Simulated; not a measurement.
# SiC (F-43m): I_C, q = +1

One charge state (+1) of a substitutional impurity in SiC (F-43m), run in a cell of 54 host atoms with 1 C taken out and 1 I put in.

Program: an electronic-structure code. Level of theory: plane-wave PAW DFT, r2SCAN; relaxation and single points of a defect supercell at fixed charge in a uniform background. Results are calculated unless marked as measured.

**1. Set-up**

The cell holds 54 atoms: 27 Si, 26 C and 1 I. Cell: a = 9.242 Å, b = 9.242 Å, c = 9.242 Å, α = 60.0°, β = 60.0°, γ = 60.0°. It derives from SiC (space group F-43m). Nearest the centre at fractional (0.417, 0.417, 0.417): I28 at 0.00 Å, Si29 at 1.89 Å, Si33 at 1.89 Å, Si45 at 1.89 Å, Si27 at 1.89 Å, C46 at 3.08 Å, C34 at 3.08 Å, C16 at 3.08 Å. The cell carries charge +1.

Screening for the image-charge correction: ε∞ = 7.06, ε0 = 10.43, computed on the host (DFPT, PBEsol, on the r2SCAN cell), and a cell off the functional's own equilibrium shifts the ionic part.

The cell's shortest repeat is 9.2 Å.

**2. Geometry, r2SCAN**

Each atom starts 0.05 Å or so off its site in a random direction: a symmetric start keeps its symmetry, and would miss off-centre moves and Jahn–Teller distortions. Forces are taken on a 2×2×2 shifted mesh. The cell holds 1 electron fewer than the neutral one, with a uniform background that keeps it neutral on the whole.

Contents of qp1.relax/input.yaml:

```yaml
crystal:
  lattice:
    - [0.0, 6.53488873, 6.53488873]
    - [6.53488873, 0.0, 6.53488873]
    - [6.53488873, 6.53488873, 0.0]
  atoms:
    - { symbol: Si, position: [0.0, 0.0, 0.0] }
    - { symbol: C, position: [0.08333333, 0.08333333, 0.08333333] }
    - { symbol: Si, position: [0.0, 0.0, 0.33333333] }
    - { symbol: C, position: [0.08333333, 0.08333333, 0.41666667] }
    - { symbol: Si, position: [0.0, 0.0, 0.66666667] }
    - { symbol: C, position: [0.08333333, 0.08333333, 0.75] }
    - { symbol: Si, position: [0.0, 0.33333333, 0.0] }
    - { symbol: C, position: [0.08333333, 0.41666667, 0.08333333] }
    - { symbol: Si, position: [0.0, 0.33333333, 0.33333333] }
    - { symbol: C, position: [0.08333333, 0.41666667, 0.41666667] }
    - { symbol: Si, position: [0.0, 0.33333333, 0.66666667] }
    - { symbol: C, position: [0.08333333, 0.41666667, 0.75] }
    - { symbol: Si, position: [0.0, 0.66666667, 0.0] }
    - { symbol: C, position: [0.08333333, 0.75, 0.08333333] }
    - { symbol: Si, position: [0.0, 0.66666667, 0.33333333] }
    - { symbol: C, position: [0.08333333, 0.75, 0.41666667] }
    - { symbol: Si, position: [0.0, 0.66666667, 0.66666667] }
    - { symbol: C, position: [0.08333333, 0.75, 0.75] }
    - { symbol: Si, position: [0.33333333, 0.0, 0.0] }
    - { symbol: C, position: [0.41666667, 0.08333333, 0.08333333] }
    - { symbol: Si, position: [0.33333333, 0.0, 0.33333333] }
    - { symbol: C, position: [0.41666667, 0.08333333, 0.41666667] }
    - { symbol: Si, position: [0.33333333, 0.0, 0.66666667] }
    - { symbol: C, position: [0.41666667, 0.08333333, 0.75] }
    - { symbol: Si, position: [0.33333333, 0.33333333, 0.0] }
    - { symbol: C, position: [0.41666667, 0.41666667, 0.08333333] }
    - { symbol: Si, position: [0.33333333, 0.33333333, 0.33333333] }
    - { symbol: I, position: [0.41666667, 0.41666667, 0.41666667] }
    - { symbol: Si, position: [0.33333333, 0.33333333, 0.66666667] }
    - { symbol: C, position: [0.41666667, 0.41666667, 0.75] }
    - { symbol: Si, position: [0.33333333, 0.66666667, 0.0] }
    - { symbol: C, position: [0.41666667, 0.75, 0.08333333] }
    - { symbol: Si, position: [0.33333333, 0.66666667, 0.33333333] }
    - { symbol: C, position: [0.41666667, 0.75, 0.41666667] }
    - { symbol: Si, position: [0.33333333, 0.66666667, 0.66666667] }
    - { symbol: C, position: [0.41666667, 0.75, 0.75] }
    - { symbol: Si, position: [0.66666667, 0.0, 0.0] }
    - { symbol: C, position: [0.75, 0.08333333, 0.08333333] }
    - { symbol: Si, position: [0.66666667, 0.0, 0.33333333] }
    - { symbol: C, position: [0.75, 0.08333333, 0.41666667] }
    - { symbol: Si, position: [0.66666667, 0.0, 0.66666667] }
    - { symbol: C, position: [0.75, 0.08333333, 0.75] }
    - { symbol: Si, position: [0.66666667, 0.33333333, 0.0] }
    - { symbol: C, position: [0.75, 0.41666667, 0.08333333] }
    - { symbol: Si, position: [0.66666667, 0.33333333, 0.33333333] }
    - { symbol: C, position: [0.75, 0.41666667, 0.41666667] }
    - { symbol: Si, position: [0.66666667, 0.33333333, 0.66666667] }
    - { symbol: C, position: [0.75, 0.41666667, 0.75] }
    - { symbol: Si, position: [0.66666667, 0.66666667, 0.0] }
    - { symbol: C, position: [0.75, 0.75, 0.08333333] }
    - { symbol: Si, position: [0.66666667, 0.66666667, 0.33333333] }
    - { symbol: C, position: [0.75, 0.75, 0.41666667] }
    - { symbol: Si, position: [0.66666667, 0.66666667, 0.66666667] }
    - { symbol: C, position: [0.75, 0.75, 0.75] }
  host:
    repeats: [3, 3, 3]
    atoms:
      - { symbol: Si, position: [0.0, 0.0, 0.0] }
      - { symbol: C, position: [0.25, 0.25, 0.25] }
total_charge: 1
basis:
  ecutwfc: 500
  xc_grid: 2
hamiltonian:
  xc: r2scan
  pseudopotentials: { kind: paw, paw: { folder: soft_1 } }
kpoints:
  mp_grid: { grid: [2, 2, 2], shift: [0.5, 0.5, 0.5] }
scf:
  occupations: { method: fixed }
  max_iter: 80
output:
  forces: true
  charged_corrections:
    epsilon: 7.06
    static_epsilon: 10.43
    defect_position: [0.416667, 0.416667, 0.416667]
relax:
  f_tol: 0.02
  max_steps: 80
  random_displacement: { amplitude: 0.05, seed: 897 }
checkpoint:
  write: "../qp1.relax.run"
  compress: false
  write_wavefunctions: true
  write_every: 100000
```

Run with:

```bash
$ dft run input.yaml --threads 4 --pin off --max-ram 7536MiB --backend cpu --events-out ev --progress --plain --runs-dir out
```

Numbers of over 12 decimals in the logs are rounded to 6 here.

The program printed:

```text
[... repeated set-up lines and file paths are left out, and long positions are rounded to six places ...]
Engine: dft, aarch64-unknown-linux-gnu
Pseudopotentials: kind: paw
Pseudopotential: Si, paw, valence charge 4, recommended cutoff 500 eV (meta_gga), soft_1/Si.paw
Pseudopotential: C, paw, valence charge 4, recommended cutoff 500 eV (meta_gga), soft_1/C.paw
Pseudopotential: I, paw, valence charge 17, recommended cutoff 500 eV (meta_gga), soft_1/I.paw
Functional definition: r2SCAN
  parameter k0 = 0.174
  parameter k1 = 0.065
  parameter a1 = 4.9479
  exchange = r2scan_x(k0 = k0, k1 = k1, a1 = a1)
  correlation = r2scan_c
Crystal: 54 atoms, lattice volume = 558.142 Å³
Basis set: ecut = 500 eV, 14163 PW (Γ), exchange–correlation on 144×144×144 points (8 copies of the dense FFT grid, shifted against one another)
Bands: 168, of which v1, the nominal top of the filled ones, is band 114 counted from 1 (113 counted from 0)
Symmetry: 1 space group operations
k-points: 4 of 8 (time reversal used)
Non-local potential: Si, projectors of the file, l = 0: 2, l = 1: 2, l = 2: 1
Non-local potential: C, projectors of the file, l = 0: 2, l = 1: 2, l = 2: 1
Non-local potential: I, projectors of the file, l = 0: 2, l = 1: 2, l = 2: 2, l = 3: 1
PAW form: soft (Blöchl's): semilocal exchange-correlation on the pseudo side does not see the compensation charge
PAW frozen core: Si, regenerated for the run's functional (the file was generated under x = pbe(κ = 0.804, μ = 0.219515), c = pbe(β = 0.066725))
PAW frozen core: C, regenerated for the run's functional (the file was generated under x = pbe(κ = 0.804, μ = 0.219515), c = pbe(β = 0.066725))
PAW frozen core: I, regenerated for the run's functional (the file was generated under x = pbe(κ = 0.804, μ = 0.219515), c = pbe(β = 0.066725))
PAW one-centre angular grid: Si, 302 points (default); XC on 160 Gauss nodes
PAW one-centre angular grid: C, 302 points (default); XC on 219 of its mesh's 2255 points in the sphere
PAW one-centre angular grid: I, 590 points (default); XC on 160 Gauss nodes
Initial density: superposition of atomic densities (chi_scale 0.1, normalization cell, long waves kept (reshape's long-wave potential 0.11 eV rms))
Initial wavefunctions: pseudopotential atomic-orbital guess
Functional: x = r2scan, c = r2scan; τ floored in thin density (d = 2e-4 eV/Å³)
SCF iter   1: F=—  HF=-31358.780423 eV  |F-HF|=—  |Δ(HF+E_count)|=         —  Δρ=1.36e-1  dr2=1.48e2  dr2_τ=1.40e1  ethr=3.10e-3  ⟨swp⟩=5.8  Hψ=2337  notcnv=0  defer=206
preconditioner: auto → Resta (q_TF=auto, 2.350 Å⁻¹)  ε∞=3.9  [insulator: Δε(μ)=0.165 eV  Ē_g=13.679 eV  n_scr=112 (ndim 8)  ℏωp=23.2 eV  f_vac=0.000  ε∞_Penn≈3.9]
SCF iter   2: F=—  HF=-31322.377035 eV  |F-HF|=—  |Δ(HF+E_count)|=    3.64e1  Δρ=5.00e-2  dr2=1.38e1  dr2_τ=1.57e0  ethr=3.10e-3  ⟨swp⟩=5.2  Hψ=1499  notcnv=0  defer=205
SCF iter   3: F=—  HF=-31322.640764 eV  |F-HF|=—  |Δ(HF+E_count)|=   2.64e-1  Δρ=1.96e-2  dr2=1.41e0  dr2_τ=4.16e-2  ethr=3.10e-3  ⟨swp⟩=4.0  Hψ=1109  notcnv=0  defer=205
SCF iter   4: F=—  HF=-31322.940274 eV  |F-HF|=—  |Δ(HF+E_count)|=   3.00e-1  Δρ=1.91e-3  dr2=2.19e-2  dr2_τ=1.98e-3  ethr=6.19e-4  ⟨swp⟩=3.0  Hψ=991  notcnv=0  defer=208
SCF iter   5: F=—  HF=-31322.943157 eV  |F-HF|=—  |Δ(HF+E_count)|=   2.88e-3  Δρ=5.59e-4  dr2=3.64e-3  dr2_τ=1.76e-4  ethr=9.60e-6  ⟨swp⟩=4.2  Hψ=950  notcnv=0  defer=208
SCF iter   6: F=—  HF=-31322.942858 eV  |F-HF|=—  |Δ(HF+E_count)|=   2.98e-4  Δρ=1.65e-4  dr2=1.00e-4  dr2_τ=4.91e-6  ethr=1.60e-6  ⟨swp⟩=3.8  Hψ=1127  notcnv=0  defer=208
SCF iter   7: F=—  HF=-31322.942922 eV  |F-HF|=—  |Δ(HF+E_count)|=   6.32e-5  Δρ=4.05e-5  dr2=1.12e-5  dr2_τ=8.51e-7  ethr=4.41e-8  ⟨swp⟩=2.2  Hψ=942  notcnv=0  defer=208
SCF iter   8: F=-31322.942921 eV  HF=-31322.942922 eV  |F-HF|=8.15e-7  |Δ(HF+E_count)|=   4.78e-7  Δρ=1.30e-5  dr2=1.34e-6  dr2_τ=1.52e-7  ethr=4.39e-9  ⟨swp⟩=5.8  Hψ=2219  notcnv=0
SCF 1 converged in 8 iterations: F = -31322.942921 eV  dr2 = 1.34e-6
  greatest PAW one-centre occupation: 1.000 electrons in one spin orbital (limit 2), on the I atom at site 27 (counted from 0), in its partial waves of l = 2
relax step   1: F+E_penalty+E_count = -31322.94292118 eV  Δ(F+E_penalty+E_count) = +0.000e0 eV  max|allowed force component| = 1.832e1 eV/Å  Δτ_max = 0.0000 Å  (8 SCF iters, dr2 threshold 1.00e-5 eV, accepted)
[... the SCF cycles and remarks between the steps are left out from here to the last step ...]
relax step   2: F+E_penalty+E_count = -31336.06305806 eV  Δ(F+E_penalty+E_count) = -1.312e1 eV  max|allowed force component| = 8.053e0 eV/Å  Δτ_max = 0.1949 Å  (5 SCF iters, dr2 threshold 1.00e-4 eV, accepted)
relax step   3: F+E_penalty+E_count = -31342.79598727 eV  Δ(F+E_penalty+E_count) = -6.733e0 eV  max|allowed force component| = 2.695e0 eV/Å  Δτ_max = 0.1968 Å  (6 SCF iters, dr2 threshold 1.00e-4 eV, accepted)
relax step   4: F+E_penalty+E_count = -31344.09211041 eV  Δ(F+E_penalty+E_count) = -1.296e0 eV  max|allowed force component| = 3.572e-1 eV/Å  Δτ_max = 0.2000 Å  (6 SCF iters, dr2 threshold 1.00e-4 eV, accepted)
relax step   5: F+E_penalty+E_count = -31344.12065926 eV  Δ(F+E_penalty+E_count) = -2.855e-2 eV  max|allowed force component| = 3.135e-1 eV/Å  Δτ_max = 0.0612 Å  (6 SCF iters, dr2 threshold 7.98e-6 eV, accepted)
relax step   6: F+E_penalty+E_count = -31344.14649218 eV  Δ(F+E_penalty+E_count) = -2.583e-2 eV  max|allowed force component| = 4.482e-2 eV/Å  Δτ_max = 0.0162 Å  (5 SCF iters, dr2 threshold 6.14e-6 eV, accepted)
relax step   7: F+E_penalty+E_count = -31344.14713116 eV  Δ(F+E_penalty+E_count) = -6.390e-4 eV  max|allowed force component| = 4.203e-2 eV/Å  Δτ_max = 0.0064 Å  (5 SCF iters, accepted)
relax step   8: F+E_penalty+E_count = -31344.14729789 eV  Δ(F+E_penalty+E_count) = -1.667e-4 eV  max|allowed force component| = 1.440e-2 eV/Å  Δτ_max = 0.0019 Å  (4 SCF iters, accepted)
relax step   9: F+E_penalty+E_count = -31344.14749206 eV  Δ(F+E_penalty+E_count) = -1.942e-4 eV  max|allowed force component| = 1.877e-2 eV/Å  Δτ_max = 0.0048 Å  (5 SCF iters, accepted)
relax step  10: F+E_penalty+E_count = -31344.14799456 eV  Δ(F+E_penalty+E_count) = -5.025e-4 eV  max|allowed force component| = 5.731e-2 eV/Å  Δτ_max = 0.0144 Å  (6 SCF iters, accepted)
relax step  11: F+E_penalty+E_count = -31344.12713852 eV  Δ(F+E_penalty+E_count) = +2.086e-2 eV  max|allowed force component| = 3.665e-1 eV/Å  Δτ_max = 0.1019 Å  (6 SCF iters, dr2 threshold 3.28e-6 eV, rejected (line search))
relax step  12: F+E_penalty+E_count = -31344.14860767 eV  Δ(F+E_penalty+E_count) = -6.131e-4 eV  max|allowed force component| = 6.972e-2 eV/Å  Δτ_max = 0.0073 Å  (8 SCF iters, accepted)
relax step  13: F+E_penalty+E_count = -31344.14936833 eV  Δ(F+E_penalty+E_count) = -7.607e-4 eV  max|allowed force component| = 7.983e-2 eV/Å  Δτ_max = 0.0084 Å  (4 SCF iters, dr2 threshold 4.86e-6 eV, accepted)
relax step  14: F+E_penalty+E_count = -31344.15014682 eV  Δ(F+E_penalty+E_count) = -7.785e-4 eV  max|allowed force component| = 8.836e-2 eV/Å  Δτ_max = 0.0076 Å  (4 SCF iters, dr2 threshold 6.37e-6 eV, accepted)
relax step  15: F+E_penalty+E_count = -31343.95591411 eV  Δ(F+E_penalty+E_count) = +1.942e-1 eV  max|allowed force component| = 8.889e-1 eV/Å  Δτ_max = 0.1957 Å  (6 SCF iters, dr2 threshold 7.81e-6 eV, rejected (line search))
relax step  16: F+E_penalty+E_count = -31344.15156246 eV  Δ(F+E_penalty+E_count) = -1.416e-3 eV  max|allowed force component| = 6.462e-2 eV/Å  Δτ_max = 0.0065 Å  (8 SCF iters, accepted)
relax step  17: F+E_penalty+E_count = -31344.13568062 eV  Δ(F+E_penalty+E_count) = +1.588e-2 eV  max|allowed force component| = 2.093e-1 eV/Å  Δτ_max = 0.0696 Å  (6 SCF iters, dr2 threshold 2.23e-6 eV, rejected (line search))
relax step  18: F+E_penalty+E_count = -31344.14786506 eV  Δ(F+E_penalty+E_count) = +3.697e-3 eV  max|allowed force component| = 2.223e-1 eV/Å  Δτ_max = 0.0348 Å  (7 SCF iters, rejected (line search))
relax step  19: F+E_penalty+E_count = -31344.15391673 eV  Δ(F+E_penalty+E_count) = -2.354e-3 eV  max|allowed force component| = 2.603e-2 eV/Å  Δτ_max = 0.0169 Å  (6 SCF iters, accepted)
relax step  20: F+E_penalty+E_count = -31344.15368623 eV  Δ(F+E_penalty+E_count) = +2.305e-4 eV  max|allowed force component| = 5.568e-2 eV/Å  Δτ_max = 0.0044 Å  (5 SCF iters, rejected (line search))
relax step  21: F+E_penalty+E_count = -31344.15414908 eV  Δ(F+E_penalty+E_count) = -2.323e-4 eV  max|allowed force component| = 1.035e-2 eV/Å  Δτ_max = 0.0021 Å  (5 SCF iters, accepted)
SCF iter   1: F=—  HF=-31344.154538 eV  |F-HF|=—  |Δ(HF+E_count)|=         —  Δρ=2.96e-4  dr2=1.03e-3  dr2_τ=2.09e-4  ethr=4.11e-6  ⟨swp⟩=6.0  Hψ=1338  notcnv=0  defer=208
SCF iter   2: F=—  HF=-31344.154468 eV  |F-HF|=—  |Δ(HF+E_count)|=   7.06e-5  Δρ=1.32e-4  dr2=1.17e-4  dr2_τ=2.12e-6  ethr=4.53e-7  ⟨swp⟩=2.8  Hψ=1094  notcnv=0  defer=208
SCF iter   3: F=—  HF=-31344.154458 eV  |F-HF|=—  |Δ(HF+E_count)|=   9.69e-6  Δρ=4.95e-5  dr2=1.28e-5  dr2_τ=3.45e-7  ethr=5.15e-8  ⟨swp⟩=2.0  Hψ=938  notcnv=0  defer=208
SCF iter   4: F=—  HF=-31344.154240 eV  |F-HF|=—  |Δ(HF+E_count)|=   2.18e-4  Δρ=1.15e-5  dr2=5.94e-7  dr2_τ=2.08e-8  ethr=5.62e-9  ⟨swp⟩=2.2  Hψ=919  notcnv=0  defer=208
SCF iter   5: F=-31344.154240 eV  HF=-31344.154240 eV  |F-HF|=2.07e-8  |Δ(HF+E_count)|=   3.96e-7  Δρ=2.99e-6  dr2=4.76e-8  dr2_τ=1.61e-9  ethr=4.39e-11  ⟨swp⟩=5.8  Hψ=2367  notcnv=0
SCF 22 converged in 5 iterations: F = -31344.154240 eV  dr2 = 4.76e-8
relax step  22: F+E_penalty+E_count = -31344.15424047 eV  Δ(F+E_penalty+E_count) = -9.139e-5 eV  max|allowed force component| = 5.858e-3 eV/Å  Δτ_max = 0.0065 Å  (5 SCF iters, accepted)
NSCF: frozen V_eff on 4 k-points
the band table was solved once a step of the walk had ended and its energy, with any forces and stress, was formed, with the checks that follow a solve (3879 applications of the Hamiltonian). They found nothing against the state; [...]
iter 1 solved again at ethr=2.09e-11 eV; its pass at ethr=3.10e-3 eV (dr2=4.77e-8 eV) is discarded
SCF iter   1: F=—  HF=-31344.154240 eV  |F-HF|=—  |Δ(HF+E_count)|=         —  Δρ=2.99e-6  dr2=4.76e-8  dr2_τ=1.61e-9  ethr=2.09e-11  ⟨swp⟩=1.0  Hψ=1880  notcnv=0
SCF iter   2: F=-31344.154240 eV  HF=-31344.154240 eV  |F-HF|=1.31e-8  |Δ(HF+E_count)|=   1.65e-8  Δρ=1.88e-6  dr2=1.73e-8  dr2_τ=2.00e-10  ethr=2.09e-11  ⟨swp⟩=4.0  Hψ=1584  notcnv=0
SCF 23 converged in 2 iterations: F = -31344.154240 eV  dr2 = 1.73e-8
NSCF: frozen V_eff on 4 k-points
the band table was solved once a step of the walk had ended and its energy, with any forces and stress, was formed, with the checks that follow a solve (2592 applications of the Hamiltonian). They found nothing against the state; [...]
SCF converged after 2 iterations
Free energy (F): -31344.154240 eV
Harris-Foulkes:  -31344.154240 eV  (|F-HF|=1.31e-8)
Internal energy: -31344.154240 eV  (E = F + TS)
E sigma→0 (E₀):  -31344.154240 eV
Fermi energy:    11.651543 eV
--- Per-component energies (eV) ---
  E_band       = 432.643113
  E_kinetic    = 3704.800243
  E_local      = -4619.768267  (includes V_loc(G=0)·N_el)
  E_nonlocal   = 1285.666427
  E_hartree    = 1869.727624
  E_xc         = -2795.994754
  E_vxc        = -3240.273602  (∫ρ·V_xc dr)
  E_paw        = -21443.764762  (= ΣΔE_a)
  E_vpaw       = -589.024428  (= ΣTr[D̂ρ^β])
  E_aug_tail   = -0.000245  (compensation charges beyond the density's cutoff)
  E_vtau       = 151.788013  (kinetic-family band-sum trace: ∫τ·v_τ [+ j·A + Jᵃ·Aᵃ] dr)
  E_ewald      = -9342.185782
  E_core_change = -2.634724  (= ΣΔE_core)
  E_smearing   = -0.000000  (= −TS)
  E_closure    = 0.000000  (closes the sum)
  E_deformation_potential = 18.683905  (in the stress; not in F)
  Σ components = -31344.154240   (vs F -31344.154240, Δ=0.00e0)
--- Forces (eV/Å), atoms counted from 1 ---
  atom   1  Si    -0.00002359     0.00074531    -0.00007504
  atom   2  C      0.00115462     0.00009852     0.00053877
  [... 9 atoms left out ...]
  atom  12  C     -0.00063241     0.00251091     0.00129556
  [... 3 atoms left out ...]
  atom  16  C     -0.00069169     0.00116903     0.00345472
  [... 10 atoms left out ...]
  atom  27  Si    -0.00452618    -0.00362949    -0.00289337
  atom  28  I     -0.00019385    -0.00443368    -0.00579473
  atom  29  Si    -0.00094663    -0.00267799     0.00065857
  atom  30  C      0.00042974     0.00136969     0.00005739
  [... 2 atoms left out ...]
  atom  33  Si    -0.00259195     0.00109394    -0.00423143
  atom  34  C      0.00125005    -0.00029914     0.00170901
  [... 10 atoms left out ...]
  atom  45  Si     0.00042680     0.00007831     0.00058793
  atom  46  C      0.00153409     0.00075235     0.00092607
  [... 8 atoms left out ...]
  max |Σ_I F_I| component: 2.08e-3 eV/Å
--- Charged-cell corrections in eV (Makov–Payne, q = +1.000 e, ε = 10.430) ---
  F (periodic)     = -31344.154240  (uncorrected; the corrections below are reported, never added to it)
  E_corr1          = +0.242156  (monopole, q²α_M/2εL)
  F Makov-Payne    = -31343.912084  (F + E_corr1; no measured alignment; for a localised charge, not one spread in a band: unchecked)
  no potential alignment in this run, which stands beside a crystal: run the host's input off dft write-host-input, and read the two finished runs by dft place-levels (neither reads a slab, a wire or a sheet, whose cell leaves a vacuum)
--- Band table (eV) ---
  k-point 0: bands = ["-37.2979", "-37.2978", "-37.2659", "-37.2614", [... 160 left out ...] "18.4438", "18.6555", "18.9206", "18.9359"]
  k-point 1: bands = ["-37.2979", "-37.2978", "-37.2659", "-37.2614", [... 160 left out ...] "18.5993", "18.6336", "18.7349", "18.7959"]
  [... further k-points left out ...]
--- Relaxed structure (22 steps of the walk, 17 accepted, 0 SCFs on fresh bases) ---
  F+E_penalty+E_count = -31344.15424047 eV   max|allowed force component| = 5.858e-3 eV/Å
  atoms:
    - { symbol: Si, position: [-0.000387, -0.000442, 0.000579] }
    - { symbol: C, position: [0.084540, 0.081506, 0.082532] }
    [... 9 atoms left out ...]
    - { symbol: C, position: [0.076891, 0.417613, 0.754738] }
    [... 3 atoms left out ...]
    - { symbol: C, position: [0.076883, 0.753716, 0.418645] }
    [... 10 atoms left out ...]
    - { symbol: Si, position: [0.310784, 0.313149, 0.314183] }
    - { symbol: I, position: [0.426781, 0.413180, 0.414157] }
    - { symbol: Si, position: [0.310686, 0.313360, 0.729357] }
    - { symbol: C, position: [0.417056, 0.417348, 0.754205] }
    [... 2 atoms left out ...]
    - { symbol: Si, position: [0.310667, 0.728387, 0.314374] }
    - { symbol: C, position: [0.417061, 0.753179, 0.418375] }
    [... 10 atoms left out ...]
    - { symbol: Si, position: [0.753188, 0.304110, 0.305145] }
    - { symbol: C, position: [0.750940, 0.419520, 0.420551] }
    [... 8 atoms left out ...]
```

Wall time 7.8 min (4 threads of Arm Neoverse V1, shared host); peak memory 2.9 GiB; 30 min of CPU time.

[end of part 1 of 2]

[Logs are printed without paths, hosts, clocks, repeated set-up lines and the standing remarks that a program may print on its own settings, such as how far it seeks lower states.]

[Hosts, paths, dates, database ids (printed as entryN), source tags and the programs' standing remarks are cut or masked in the printed files.]

[A defect's name tells the site on which it was built; relaxed atoms can leave that site.]

[For some hosts the program warned that the k-mesh of the response run may be too coarse for force constants and the static dielectric constant; such warnings are not shown here.]
